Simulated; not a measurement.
## NaTbS2: spectral function in the small cell's zone

Wanted: the spectral function A(k,E) of NaTbS2 along the parent's path. Spin–orbit coupling is left out of the bands unless a step names it.

Program: an electronic-structure code. Level of theory: DFT, LDA+U, plane-wave PAW, default files, scalar-relativistic. Results are calculated unless marked as measured.

In doubt: a part-filled 4f shell, where there is one, can sit in one of many states, so energies may not be the lowest and differences between runs may mislead; derivatives with an open 4f shell can jump between states, which bears on forces and vibrations.

## Step 1: Set-up

It takes space group R-3m (No. 166, trigonal). Conventional cell: a = 3.989 Å, b = 3.989 Å, c = 19.781 Å, α = 90.00°, β = 90.00°, γ = 120.00°. Nearest to Tb lie 6 S at 2.76 Å. Nearest to S lie 3 Tb at 2.76 Å and 3 Na at 2.91 Å. Nearest to Na lie 6 S at 2.91 Å. Farther neighbours and most contacts between anions are not listed.

## Step 2: Unfolding onto the small cell

The supercell folds the bands of 2 small cells together. Projecting each state on the small cell's wave vectors undoes that and gives the initial-state part of what angle-resolved photoemission maps, without matrix elements.

Contents of input.yaml:

```yaml
crystal:
  lattice:
    - [1.9946481719, 1.151610659, 6.59358693]
    - [-1.9946481719, 1.151610659, 6.59358693]
    - [0.0, -2.303221318, 6.59358693]
  atoms:
    - { symbol: Tb, position: [0.0, 0.0, 0.0], spin: 6.0 }
    - { symbol: S, position: [0.2567513, 0.2567513, 0.2567513] }
    - { symbol: S, position: [0.7432487, 0.7432487, 0.7432487] }
    - { symbol: Na, position: [0.5, 0.5, 0.5] }
magnetization:
  spin_polarized: true
kpoints:
  mp_grid: { grid: [8, 8, 8] }
  band_path:
    path:
      - [[0.0, 0.0, 0.0], [0.5, 0.5, 0.5], [0.812997, 0.187003, 0.5]]
      - [[0.5, -0.187003, 0.187003], [0.5, 0.0, 0.0], [0.0, 0.0, 0.0], [0.343502, -0.343502, 0.0]]
      - [[0.656498, 0.0, 0.343502], [0.5, 0.0, 0.5], [0.0, 0.0, 0.0]]
    npoints: 7
scf:
  occupations: { method: fermi_dirac, width: 0.02 }
  n_extra_bands: 10
hamiltonian:
  xc: lda
  pseudopotentials: { kind: paw }
  hubbard: [{ species: Tb, l: f, u_eff: 6 }]
output:
  forces: true
  stress: true
  dos:
    projected: true
    de: 0.05
    e_range: [-30, 12]
    nscf_kmesh: { grid: [10, 10, 10] }
  fatbands: true
  eigenstates:
    kpoints:
      - [0.0, 0.0, 0.0]
      - [-0.04199917, -0.042333, -0.0836645]
      - [-0.08399833, -0.084666, -0.167329]
      - [-0.1259975, -0.126999, -0.2509935]
      - [-0.16799667, -0.169332, -0.334658]
      - [-0.20999583, -0.211665, -0.4183225]
      # [... 46 more points ...]
      - [-0.335977, -0.42264333, 0.081379]
      - [-0.4199835, -0.46531967, 0.0387025]
    e_range: [-7.0, 6.0]
    unfold: { supercell_matrix: [[1, 1, -2], [1, 0, -2], [0, 1, -2]] }
```

Launch:

```
dft run input.yaml --threads 4 --pin off --max-ram 10240MiB --backend cpu --events-out ev --progress --plain --runs-dir out
```

Numbers of over 12 decimals in the logs are rounded to 6 here.

The program printed:

```text
basis.fft_grid_basis auto: the FFT boxes are laid along the combinations [[1, 0, -1], [0, 1, -1], [0, 0, 1]] of the cell's own vectors, 3.989, 3.989 and 6.984 Å long. The dense box has 27×27×48 points. Along the cell's own vectors, as sized, it would have 48×48×48, 3.16 times as many. Of the 12 symmetry operations that the crystal satisfies within crystal.symmetry.tolerance (time reversal apart; of a slab, those that [...]
Tb: projections on atomic orbitals take those of the free atom [Kr 4d10] 4f9 5s2 5p6 5d0 6s2, of charge +0.00 (hamiltonian.pseudopotentials.projection_atoms); the dataset's partial waves leave at most 4.5e-4 of an orbital's norm unspanned inside its sphere
S: projections on atomic orbitals take those of the free atom [Ne] 3s2 3p4, of charge +0.00 (hamiltonian.pseudopotentials.projection_atoms); the dataset's partial waves leave at most 1.6e-7 of an orbital's norm unspanned inside its sphere
Na: projections on atomic orbitals take those of the free atom [He] 2s2 2p6 3s1, of charge +0.00 (hamiltonian.pseudopotentials.projection_atoms); the dataset's partial waves leave at most 1.8e-8 of an orbital's norm unspanned inside its sphere
scf.n_extra_bands = 10 over 20 filled bands (N_el = 40.0): the run solves 30 bands
Engine: dft, x86_64-unknown-linux-gnu
Pseudopotentials: kind: paw
Pseudopotential: Tb, paw, valence charge 19, recommended cutoff 420 eV (normal), Tb.paw
Pseudopotential: S, paw, valence charge 6, recommended cutoff 420 eV (normal), S.paw
Pseudopotential: Na, paw, valence charge 9, recommended cutoff 420 eV (normal), Na.paw
Functional definition: SPW92
  exchange = slater_x
  correlation = pw_c
Crystal: 4 atoms, lattice volume = 90.875 Å³
Basis set: ecut = 420 eV, 1787 PW (Γ), FFT grids on a1−a3, a2−a3, a3
Bands: 31, of which v1, the nominal top of the filled ones, is band 20 counted from 1 (19 counted from 0)
Symmetry: 12 space group operations
Space group: R-3m (ITA 166), of the structure as read, at distance tolerance 4.5e-5 Å
Magnetic group: BNS 166.97 (UNI 1327), of the structure as read, at distance tolerance 4.5e-5 Å
k-points: 65 of 512
Non-local potential: Tb, projectors of the file, l = 0: 3, l = 1: 2, l = 2: 2, l = 3: 3
Non-local potential: S, projectors of the file, l = 0: 2, l = 1: 2, l = 2: 2
Non-local potential: Na, projectors of the file, l = 0: 3, l = 1: 2, l = 2: 1
PAW form: soft (Blöchl's): semilocal exchange-correlation on the pseudo side does not see the compensation charge
PAW frozen core: Tb, regenerated for the run's functional, and the local potential with it (the file was generated under x = pbe(κ = 0.804, μ = 0.219515), c = pbe(β = 0.066725))
PAW frozen core: S, regenerated for the run's functional, and the local potential with it (the file was generated under x = pbe(κ = 0.804, μ = 0.219515), c = pbe(β = 0.066725))
PAW frozen core: Na, regenerated for the run's functional, and the local potential with it (the file was generated under x = pbe(κ = 0.804, μ = 0.219515), c = pbe(β = 0.066725))
PAW one-centre angular grid: Tb, 590 points (default); XC on 64 Gauss nodes
PAW one-centre angular grid: S, 110 points (default); XC on 64 Gauss nodes
PAW one-centre angular grid: Na, 110 points (default); XC on 64 Gauss nodes
Initial density: superposition of atomic densities (chi_scale 0.1, normalization cell, long waves kept (reshape's long-wave potential 0.13 eV rms))
Initial wavefunctions: pseudopotential atomic-orbital guess
Functional: x = slater, c = lda
iter 1 solved again at ethr=2.60e-3 eV; its pass at ethr=3.10e-3 eV (dr2=1.04e0 eV) is discarded
SCF iter   1: F=—  HF=-12946.215392 eV  |F-HF|=—  |Δ(HF+E_count)|=         —  Δρ=4.99e-2 (↑2.03e-2 ↓4.99e-2)  dr2=3.58e0  dr2_m=6.05e-1  M=6.000 μB ∫|m|=6.069 μB  β_m=0.30  ethr=2.60e-3  ⟨swp⟩=1.1  Hψ=22094  notcnv=0
preconditioner: auto → Resta (q_TF=auto, 2.380 Å⁻¹)  ε∞=4.2  [insulator: Δε(μ)=1.650 eV  Ē_g=11.943 eV  σ=0.020 eV  W_gap=1.00  n_scr=22 (ndim 8)  ℏωp=21.3 eV  f_vac=0.000  D(μ)=0.00/eV (n_scr^D=0)  ε∞_Penn≈4.2]
spin=Collinear: Resta preconditioning applied to the charge; magnetization (m = ρ↑ − ρ↓) channel mixes plain (no charge-response kernel on spin).
SCF iter   2: F=—  HF=-12946.068519 eV  |F-HF|=—  |Δ(HF+E_count)|=   1.47e-1  Δρ=3.38e-2 (↑1.65e-2 ↓3.38e-2)  dr2=1.35e0  dr2_m=3.69e-1  M=6.000 μB ∫|m|=6.099 μB  β_m=0.61  ethr=2.60e-3  ⟨swp⟩=3.1  Hψ=8298  notcnv=0  defer=1
SCF iter   3: F=—  HF=-12946.203607 eV  |F-HF|=—  |Δ(HF+E_count)|=   1.35e-1  Δρ=7.23e-3 (↑4.56e-3 ↓7.23e-3)  dr2=1.07e-1  dr2_m=2.67e-3  M=6.000 μB ∫|m|=6.166 μB  β_m=0.57  ethr=2.60e-3  ⟨swp⟩=2.9  Hψ=8872  notcnv=0  defer=2
SCF iter   4: F=—  HF=-12946.169191 eV  |F-HF|=—  |Δ(HF+E_count)|=   3.44e-2  Δρ=1.79e-3 (↑1.79e-3 ↓1.56e-3)  dr2=1.17e-2  dr2_m=9.25e-5  M=6.000 μB ∫|m|=6.158 μB  β_m=0.68  ethr=2.67e-4  ⟨swp⟩=3.5  Hψ=9362  notcnv=0
SCF iter   5: F=—  HF=-12946.166732 eV  |F-HF|=—  |Δ(HF+E_count)|=   2.46e-3  Δρ=6.47e-4 (↑5.98e-4 ↓6.47e-4)  dr2=1.81e-3  dr2_m=9.84e-6  M=6.000 μB ∫|m|=6.149 μB  β_m=0.84  ethr=2.93e-5  ⟨swp⟩=3.0  Hψ=7651  notcnv=0
SCF iter   6: F=—  HF=-12946.167601 eV  |F-HF|=—  |Δ(HF+E_count)|=   8.69e-4  Δρ=3.13e-4 (↑2.35e-4 ↓3.13e-4)  dr2=4.82e-4  dr2_m=1.79e-5  M=6.000 μB ∫|m|=6.142 μB  β_m=0.77  ethr=4.51e-6  ⟨swp⟩=2.5  Hψ=6986  notcnv=0
SCF iter   7: F=—  HF=-12946.167522 eV  |F-HF|=—  |Δ(HF+E_count)|=   7.94e-5  Δρ=6.21e-5 (↑6.21e-5 ↓5.61e-5)  dr2=8.83e-6  dr2_m=1.01e-7  M=6.000 μB ∫|m|=6.140 μB  β_m=0.89  ethr=1.21e-6  ⟨swp⟩=2.0  Hψ=6758  notcnv=0
Bands: 30, of which v1, the nominal top of the filled ones, is band 20 counted from 1 (19 counted from 0)
Initial density: handed on by an earlier stage of this run
SCF iter   1: F=—  HF=-12946.204797 eV  |F-HF|=—  |Δ(HF+E_count)|=         —  Δρ=1.39e-2 (↑1.57e-4 ↓1.39e-2)  dr2=2.79e-2  dr2_m=4.06e-2  M=6.000 μB ∫|m|=6.130 μB  ethr=2.50e-6  ⟨swp⟩=8.7  Hψ=24383  notcnv=0  defer=189
iteration 1: the SCF starts in the orbital order of the open f shells that the search before it chose, by its bands or by converging an SCF in each of two, with that order's moments; no other order was found more than 0.2 meV higher (one found slightly lower counts as degenerate)
preconditioner: auto → Resta (q_TF=auto, 2.380 Å⁻¹)  ε∞=3.5  [insulator: Δε(μ)=1.622 eV  Ē_g=14.767 eV  σ=0.020 eV  W_gap=1.00  n_scr=22 (ndim 8)  ℏωp=23.4 eV  f_vac=0.009  D(μ)=0.00/eV (n_scr^D=0)  ε∞_Penn≈3.5]
spin=Collinear: Resta preconditioning applied to the charge; magnetization (m = ρ↑ − ρ↓) channel mixes plain (no charge-response kernel on spin).
SCF iter   2: F=—  HF=-12946.210314 eV  |F-HF|=—  |Δ(HF+E_count)|=   5.52e-3  Δρ=7.68e-4 (↑7.68e-4 ↓6.42e-4)  dr2=3.91e-3  dr2_m=2.31e-5  M=6.000 μB ∫|m|=6.131 μB  β_m=0.30  ethr=2.50e-6  ⟨swp⟩=4.9  Hψ=12116  notcnv=0  defer=1
SCF iter   3: F=—  HF=-12946.209423 eV  |F-HF|=—  |Δ(HF+E_count)|=   8.91e-4  Δρ=3.86e-4 (↑3.86e-4 ↓2.67e-4)  dr2=7.01e-4  dr2_m=1.13e-5  M=6.000 μB ∫|m|=6.131 μB  β_m=0.38  ethr=2.50e-6  ⟨swp⟩=2.1  Hψ=7358  notcnv=0  defer=69
SCF iter   4: F=—  HF=-12946.209255 eV  |F-HF|=—  |Δ(HF+E_count)|=   1.68e-4  Δρ=1.69e-4 (↑1.69e-4 ↓8.00e-5)  dr2=3.24e-5  dr2_m=3.09e-6  M=6.000 μB ∫|m|=6.131 μB  β_m=0.48  ethr=1.75e-6  ⟨swp⟩=2.1  Hψ=4624  notcnv=0  defer=69
SCF iter   5: F=—  HF=-12946.209245 eV  |F-HF|=—  |Δ(HF+E_count)|=   9.31e-6  Δρ=5.55e-5 (↑5.55e-5 ↓2.97e-5)  dr2=2.42e-6  dr2_m=4.08e-7  M=6.000 μB ∫|m|=6.131 μB  β_m=0.67  ethr=8.11e-8  ⟨swp⟩=2.0  Hψ=5324  notcnv=0  defer=69
SCF iter   6: F=—  HF=-12946.209246 eV  |F-HF|=—  |Δ(HF+E_count)|=   8.95e-8  Δρ=7.24e-6 (↑4.46e-6 ↓7.24e-6)  dr2=6.89e-8  dr2_m=1.20e-8  M=6.000 μB ∫|m|=6.131 μB  β_m=0.82  ethr=2.50e-10  ⟨swp⟩=6.8  Hψ=20742  notcnv=0
SCF iter   7: F=-12946.209246 eV  HF=-12946.209246 eV  |F-HF|=2.28e-8  |Δ(HF+E_count)|=   5.33e-8  Δρ=3.40e-6 (↑9.80e-7 ↓3.40e-6)  dr2=5.63e-9  dr2_m=2.81e-9  M=6.000 μB ∫|m|=6.131 μB  ethr=1.72e-10  ⟨swp⟩=4.7  Hψ=13600  notcnv=0
SCF 1 converged in 7 iterations: F = -12946.209246 eV  dr2 = 5.63e-9
  greatest PAW one-centre occupation: 0.999 electrons in one spin orbital (limit 2), on the Na atom at site 3 (counted from 0), in its partial waves of l = 0
NSCF: frozen V_eff on 52 k-points
NSCF: frozen V_eff on 116 k-points
[...]
SCF converged after 14 iterations (7 of them in the search for the orbital order of the open f shells)
Magnetization: 6.0000 μB (23.0000 up, 17.0000 down)
Absolute magnetization: 6.1310 μB (∫|ρ↑−ρ↓|, with the PAW one-centre terms)
Spin contamination: 0.0088 ħ² per cell (⟨S²⟩ above its minimum at these occupations)
Per-site moments (μB) at R_I (Å): [(5.979030, 1.137154), (-0.026070, 1.137154), (-0.026070, 1.137154), (-0.00189588, 1.201229)]
Free energy (F): -12946.209246 eV
Harris-Foulkes:  -12946.209246 eV  (|F-HF|=2.28e-8)
Internal energy: -12946.209246 eV  (E = F + TS)
E sigma→0 (E₀):  -12946.209246 eV
Fermi energy:    7.331709 eV
--- Per-component energies (eV) ---
  E_band       = -311.283893
  E_kinetic    = 692.337449
  E_local      = -4823.318134  (includes V_loc(G=0)·N_el)
  E_nonlocal   = 836.185279
  E_hartree    = 1886.393394
  E_xc         = -421.855267
  E_vxc        = -434.182297  (∫ρ·V_xc dr)
  E_hubbard    = 0.264813  (on-site DFT+U / exact-exchange correction)
  E_vhub       = -23.553446  (the Hubbard potential's part of the band-sum identity)
  E_paw        = -7883.951515  (= ΣΔE_a)
  E_vpaw       = -331.538550  (= ΣTr[D̂ρ^β])
  E_aug_tail   = -0.000029  (compensation charges beyond the density's cutoff)
  E_ewald      = -3234.139791
  E_core_change = 1.874556  (= ΣΔE_core)
  E_smearing   = -0.000000  (= −TS)
  E_closure    = -0.000000  (closes the sum)
  Σ components = -12946.209246   (vs F -12946.209246, Δ=0.00e0)
--- Forces (eV/Å), atoms counted from 1 ---
  atom   1  Tb     0.00000000     0.00000000     0.00000000
  atom   2  S      0.00000000    -0.00000000     0.25145183
  atom   3  S      0.00000000     0.00000000    -0.25145183
  atom   4  Na     0.00000000     0.00000000    -0.00000000
  max |Σ_I F_I| component: 5.05e-29 eV/Å
--- Stress (GPa, compression-positive) ---
       -3.691883       0.000000      -0.000000
        0.000000      -3.691883       0.000000
       -0.000000       0.000000      -3.144292
  P = ⅓ Tr σ = -3.5094 GPa (-35.094 kbar)
--- Band table (eV; the first three rows and the last of 130) ---
  k-point 0 ↑: bands = [... 16 lower, 0.0618, 2.8969, 4.5431, 4.5431, 6.3010, 6.3992, 6.3992, 9.4945, ... 6 higher]
  k-point 1 ↑: bands = [... 16 lower, 0.0645, 3.0905, 4.3706, 4.6011, 5.6835, 6.1867, 6.3110, 9.3970, ... 6 higher]
  k-point 2 ↑: bands = [... 16 lower, 0.0729, 3.5143, 4.2071, 4.5084, 4.6897, 5.8555, 6.0062, 9.1059, ... 6 higher]
  k-point 64 ↓: bands = [... 16 lower, 6.0956, 9.5063, 9.5959, 9.5959, 9.7364, 9.7364, 9.7834, 10.0620, ... 6 higher]
Occupation matrices written to <dir>
```

The job ended after 20 s (4 threads of Intel Xeon Platinum 8488C (Sapphire Rapids), shared host; peak memory 0.84 GiB).

Numbers from this step:

| Property | Result |
| --- | --- |
| free energy | -12946.2092 eV |
| Fermi energy | 7.332 eV |
| magnetization | 6 μB |
| absolute magnetization | 6.131 μB |
| site moments | 5.979, -0.02607, -0.02607, -0.001896 μB |
| symmetry operations | 12 |
| pressure | -3.509 GPa |
| gap on the k-mesh | 1.860 eV |
| zero of energy | valence-band maximum |
| share of occupied states in no projected shell | 0.0034 of the occupied states in the window |
| gap on the path | 1.86 eV |
| least direct gap on the path | 2.685 eV |
| valence top on path | 0 eV |

A(k,E), total, spin up over k along the path and E. Zero: valence-band maximum.

Ten even steps from '_' (0.01 eV⁻¹) to '@' (3.24 eV⁻¹), each cell a mean:
```
__......::--::::--::..__..--....__..__..==::........__..::::
==----::....----::::____....::::==--::++--::::--::..__..----
..::____::======::__..::::::--::....--::..--**--::::....::==
__..::----::....::::::::::--::::__..::..----..::::::::::::..
--====--__________..--::....::======--==::______..::::..____
**==..____________......::====++**++--____________..::..____
--::::..__________..________..::----::..________..____..____
______::::..__..::______________________..______________::..
__________::::..__________________________________________::
____________________________________________________________
..______________________________..__________________________
@@++::______________________::++@@%%==..____________________
::++****++==----::..____..--==++::--====--______________..--
__..::..::==++==::::--====----..____::....::::::::::::--++++
__............::--------::..::..__..::----++++++==++++++--..
__..::--..::----++++--::::--..______..::........::==++==----
______..::::......::==----..__________..::______::::........
______________________..________________..--::--::__________
__________________________________________....______________
____________________________________________________________
____________________________________________________________
____________________________________________________________
```
Columns: k along the path (Å⁻¹) from 0 to 4.98 (not evenly spaced); rows upwards: E (eV) from -5.77 to 6.41.

A(k,E), total, spin dn over k along the path and E. Zero: valence-band maximum.

Ten even steps from '0' (0.01 eV⁻¹) to '9' (5.02 eV⁻¹), each cell a mean:
```
322100111100111122122112100121
110012222011111111121222110112
000121211111122100112222111112
123210000122112211221000112100
542100000111233555310000012100
987555555544456799765555554555
233543344444433322344333444443
000012220000000000000110000012
000000000000000000000000000000
000000000000000000000000000000
000000000000000000000000000000
310000000000001233100000000000
454332111000023444331000000001
011123431123322100111222211234
001110112222111000122333234421
001211223421121000011000123322
111122111233321111112111221111
000000000000000000001222100000
000000000000000000000000000000
000000000000000000000000000000
000000000000000000000000000000
000000000000000000000000000000
```
Columns: k along the path (Å⁻¹) from 0 to 4.98 (not evenly spaced); rows upwards: E (eV) from -5.77 to 6.41.

Electronic bands along the path, in eV, zero at the valence-band maximum; # counts the bands kept:

```tsv
point	up #12	up #13	up #14	up #15	down #6	down #7	down #8	down #9
Γ	-1.86	-0.10	0.00	0.00	-1.72	-0.31	-0.19	-0.19
0.43 of the way	-1.83	-0.61	-0.05	-0.05	-1.70	-0.78	-0.23	-0.23
T	-1.80	-1.55	-0.12	-0.12	-1.66	-1.66	-0.30	-0.30
0.43 of the way	-1.74	-1.25	-0.87	-0.52	-1.65	-1.23	-0.90	-0.60
H2	-2.24	-1.76	-1.34	-0.98	-2.15	-1.70	-1.29	-0.94
jump to H0	-2.24	-1.76	-1.34	-0.98	-2.15	-1.70	-1.29	-0.94
0.43 of the way	-2.00	-1.50	-1.39	-1.32	-1.92	-1.46	-1.36	-1.25
L	-2.05	-1.77	-1.11	-0.68	-1.97	-1.65	-1.11	-0.73
0.43 of the way	-2.12	-1.70	-0.60	-0.56	-2.02	-1.59	-0.66	-0.62
Γ	-1.86	-0.10	0.00	0.00	-1.72	-0.31	-0.19	-0.19
0.43 of the way	-2.06	-1.49	-0.83	-0.36	-2.03	-1.45	-0.84	-0.45
S0	-2.35	-1.70	-1.40	-1.02	-2.24	-1.65	-1.34	-0.98
jump to S2	-2.35	-1.70	-1.40	-1.02	-2.24	-1.65	-1.34	-0.98
0.57 of the way	-1.78	-1.40	-1.36	-0.78	-1.69	-1.35	-1.31	-0.81
F	-1.67	-1.43	-0.84	-0.82	-1.55	-1.34	-0.91	-0.87
0.57 of the way	-1.72	-1.62	-0.47	-0.26	-1.65	-1.60	-0.55	-0.36
Γ	-1.86	-0.10	0.00	0.00	-1.72	-0.31	-0.19	-0.19
```

Of the projections kept (Tb s, Tb d, Tb f, S s, S p, Na s, not projected), the largest for each band there; the rest of the weight can lie on other orbitals:

```tsv
point	up #12	up #13	up #14	up #15	down #6	down #7	down #8	down #9
Γ	S p 0.64	S p 0.98	S p 0.99	S p 0.99	S p 0.68	S p 0.91	S p 0.92	S p 0.92
T	S p 0.63	S p 0.76	S p 0.99	S p 0.99	S p 0.67	S p 0.67	S p 0.92	S p 0.92
H2	S p 0.74	S p 0.88	S p 0.84	S p 0.92	S p 0.75	S p 0.89	S p 0.85	S p 0.91
H0	S p 0.74	S p 0.88	S p 0.84	S p 0.92	S p 0.75	S p 0.89	S p 0.85	S p 0.91
L	S p 0.74	S p 0.69	S p 0.95	S p 0.98	S p 0.76	S p 0.72	S p 0.93	S p 0.94
Γ	S p 0.64	S p 0.98	S p 0.99	S p 0.99	S p 0.68	S p 0.91	S p 0.92	S p 0.92
```

Peaks of A(k,E) at the labelled points: for each region the eleven nearest the zero at most, each over 6 % of that point's highest, and the highest may be left out; weight and spread sum the levels within three half widths or 0.3 eV, so near peaks share levels. Peaks of the spectral function, the first 40 of 61 rows:

```tsv
point	weight on	E (eV)	A (1/eV)	weight near the peak	rms spread of levels (eV)
Γ	total	-3.45	0.585	0.233	0.038
Γ	total	-2.93	1.17	0.504	0
Γ	total	-1.79	1.058	0.527	0.069
Γ	total	-0.13	8.265	5.522	0.112
Γ	total	3.21	7.692	6.477	0.196
Γ	total	3.61	8.542	6.922	0.199
Γ	total	5.55	3.016	1.395	0.085
Γ	total	6.07	3.033	1.294	0
X	total	-2.85	1.406	0.498	0
X	total	-2.29	3.733	1.865	0.052
X	total	-0.87	7.671	3.714	0.032
X	total	1.87	1.986	1.491	0.16
X	total	2.17	2.091	1.491	0.16
X	total	3.05	3.747	2.989	0.165
X	total	3.33	3.673	2.989	0.165
X	total	5.19	3.026	2.728	0.24
X	total	5.51	2.481	2.7	0.296
X	total	5.83	2.161	1.705	0.192
X	total	6.39	1.455	1.065	0.219
U	total	-2.91	1.981	0.968	0.07
U	total	-2.13	5.806	3.518	0.157
U	total	-1.71	2.873	3.51	0.209
U	total	-0.93	2.051	1.51	0.127
U	total	-0.73	2.371	1.51	0.127
U	total	2.45	1.683	1.101	0.177
U	total	3.03	4.135	3.554	0.206
U	total	3.33	3.799	3.004	0.161
U	total	4.73	2.16	0.888	0.012
U	total	5.43	2.576	1.737	0.195
U	total	5.81	2.063	1.814	0.219
K	total	-2.85	1.683	0.626	0.043
K	total	-2.15	5.681	4.278	0.208
K	total	-1.79	3.118	3.055	0.216
K	total	-0.87	3.15	1.516	0.12
K	total	3.05	5.165	3.796	0.16
K	total	3.69	2.109	1.652	0.184
K	total	4.31	1.926	0.742	0.007
K	total	4.85	1.684	0.681	0.023
K	total	5.87	2.384	1.668	0.161
K	total	6.17	1.989	2.129	0.255
```

Edge weights, by row:

```tsv
state (among the solved points)	E (eV)	k1	k2	k3	weight
valence top	0	0	0	0	0.95
valence top	0	0	0	0.5	0.05
conduction bottom	1.86	0.498	0	0.498	0.732
conduction bottom	1.86	0.498	0	0.998	0.268
```

(Part 1 of 2 ends here.)

[Logs are printed without paths, hosts, clocks, repeated set-up lines and the standing remarks that a program may print on its own settings, such as how far it seeks lower states.]

[Hosts, paths, dates, database ids (printed as entryN), source tags and the programs' standing remarks are cut or masked in the printed files.]

[Maps of the electrostatic potential energy from the program leave out the sawtooth potential of an applied field or a dipole correction, so their vacuum need not be flat; work functions include it.]
